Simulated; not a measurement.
Consider GaS (layers cut from the bulk crystal).

The cell holds 12 atoms: 6 S and 6 Ga. Its edges and angles: a = 3.547 Å, b = 3.547 Å, c = 62.400 Å, α = 90.0°, β = 90.0°, γ = 120.0°. It derives from GaS. Regions: layer 1, 4 atoms (2 S and 2 Ga); layer 2, 4 atoms (2 S and 2 Ga); layer 3, 4 atoms (2 S and 2 Ga). Vacuum lies along c.

```xyz
12
Lattice="3.5467 0.0000 0.0000 -1.7733 3.0715 0.0000 0.0000 0.0000 62.4000" Properties=species:S:1:pos:R:3
S     2.2802    0.7312   21.4091
Ga   -1.2664    2.7789   22.5008
Ga   -1.2664    2.7789   24.9191
S     0.5069    1.7550   26.0064
S    -1.2664    2.7789   28.9052
Ga    0.5069    1.7550   29.9919
Ga    0.5069    1.7550   32.4081
S     2.2802    0.7312   33.4948
S     0.5069    1.7550   36.3936
Ga    2.2802    0.7312   37.4809
Ga    2.2802    0.7312   39.8992
S    -1.2664    2.7789   40.9909
```

The structure was relaxed with PBEsol-D3(BJ). At the settings of the band run the largest force is still 0.06 eV/Å. The runs that relaxed it are not among those shown.

Gaps computed with an electronic-structure code without a self-energy: PBEsol 1.73 eV and PBEsol+SOC 1.73 eV.

**Question.** What gap should G0W0 on PBEsol give (6×6×1 mesh, 545 empty bands, screening to 50 eV, PAW set soft_1 files)?

About 2.53 eV: on its mesh the run moves the gap from 1.74 eV by +0.79 eV. Bands and cutoff are finite, so the gap is not at the basis limit. The miss can reach some tenths of an eV and take either sign; the mesh is an error of its own. The mesh in the plane is coarse for a sheet; gap and any exciton binding can still move on denser ones. The many-body steps are scalar-relativistic: spin-orbit coupling is not in them.

Wall times of the underlying runs (GaS, 12 atoms, k-mesh 6×6×1, cutoff 420 eV), all on 4 threads of Arm Neoverse V2, shared host:

| run | level | empty bands | screening cutoff | frequencies | wall time |
| --- | --- | --- | --- | --- | --- |
| SCF and bands | PBEsol | – | – | – | 19 s |
| G0W0 | PBEsol | 545 | 50 eV | contour deformation | 14 min |
| SCF and bands | PBEsol, spin-orbit | – | – | – | 1.8 min |

[Paths, hosts, dates, memory and timing lines, banners, echoed tables and standing remarks are left out of the program output.]

[Logs are printed without paths, hosts, clocks, repeated set-up lines and the standing remarks that a program may print on its own settings, such as how far it seeks lower states.]

[Runs of the session that timed out or met a known fault of the program may be left out.]

[Cells called generated may have been cut or substituted from an entry of the Crystallography Open Database or the Materials Project.]

[Hosts, paths, dates, database ids (printed as entryN), source tags and the programs' standing remarks are cut or masked in the printed files.]
